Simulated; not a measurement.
## AlN (P6_3mc): ε0 across the axis, mean against volume, fitted and tested on a withheld row

The database entry behind the starting cell differs from later determinations by our own check (inner coordinate u about 0.002 short), so it need not match the best structure at ambient conditions.

System: AlN (P6_3mc), 2 N and 2 Al in the cell. From the study “AlN (P6_3mc): zone-centre modes under pressure”.

Method: DFT PBE, scalar-relativistic, plane waves, PAW; PAW set soft_1. Settings shared by all rows: cutoff 420 eV, 9×9×6 k-mesh. Only the zone centre was solved, so an instability at another wavevector cannot show here.

Each row is one cell with its response, relaxed at fixed volume as far as symmetry leaves anything free; energies are extrapolated to zero smearing, and E0 is that at rest; the axis is the Cartesian z axis of the cell; shape and atoms are relaxed in each cell where symmetry leaves them free.

Results; the value marked ? is withheld:

```
volume (Å³/atom)  ε0 across the axis, mean
          9.5766                         ?
          9.7894                     7.540
          10.002                     7.717
          10.215                     7.899
          10.428                     8.088
          10.534                     8.184
          10.641                     8.282
          10.853                     8.484
          11.066                     8.692
          11.279                     8.908
```

Q: Fit the rows given and predict the ε0 across the axis, mean at volume = 9.5766 Å³/atom.

**Law.** No simple law fixes how ε0 follows the volume; over a few percent its logarithm is smooth, so a cubic in u = ln(V/10.534) is fitted. In symbols, ln ε0 = c0 + c1 u + c2 u² + c3 u³.

**Fit.** Least squares on 9 rows gives c0 = 2.10219, c1 = 1.17864, c2 = 0.86036 and c3 = 0.4908.

```
volume (Å³/atom)   ln ε0  computed     fit  computed − fit
          9.7894  2.0202     7.540  7.5400          0.0000
          10.002  2.0434     7.717  7.7164          0.0006
          10.215  2.0667     7.899  7.8991         -0.0001
          10.428  2.0904     8.088  8.0878          0.0002
          10.534  2.1022     8.184  8.1841         -0.0001
          10.641  2.1141     8.282  8.2829         -0.0009
          10.853  2.1382     8.484  8.4836          0.0004
          11.066  2.1624     8.692  8.6920          0.0000
          11.279  2.1869     8.908  8.9076          0.0004
```

At u = 0 the slope d ln ε0 / d ln V is 1.18, so ε0 rises as the cell expands.

**Prediction.** At volume = 9.5766 Å³/atom, the fit gives ln ε0 = 1.9973, so the law predicts 7.3689. The computed value is 7.369, within one unit of its last digit of the prediction. The row lies beyond the fitted rows, so this is an extrapolation.

Measured cost of this study's runs, whether or not they are used above (PBE, AlN, 4 atoms, k-mesh 9×9×6, cutoff 420 eV), all on 4 threads of Arm Neoverse N1, shared host:

| run | runs | wall time |
| --- | --- | --- |
| cell relaxation | 11 | 3.1 to 10 s each |
| DFPT phonons and Raman tensors | 1 | 2.1 min |
| DFPT phonons | 9 | 42 to 45 s each |

[Logs are printed without paths, hosts, clocks, repeated set-up lines and the standing remarks that a program may print on its own settings, such as how far it seeks lower states.]

[Hosts, paths, dates, database ids (printed as entryN), source tags and the programs' standing remarks are cut or masked in the printed files.]
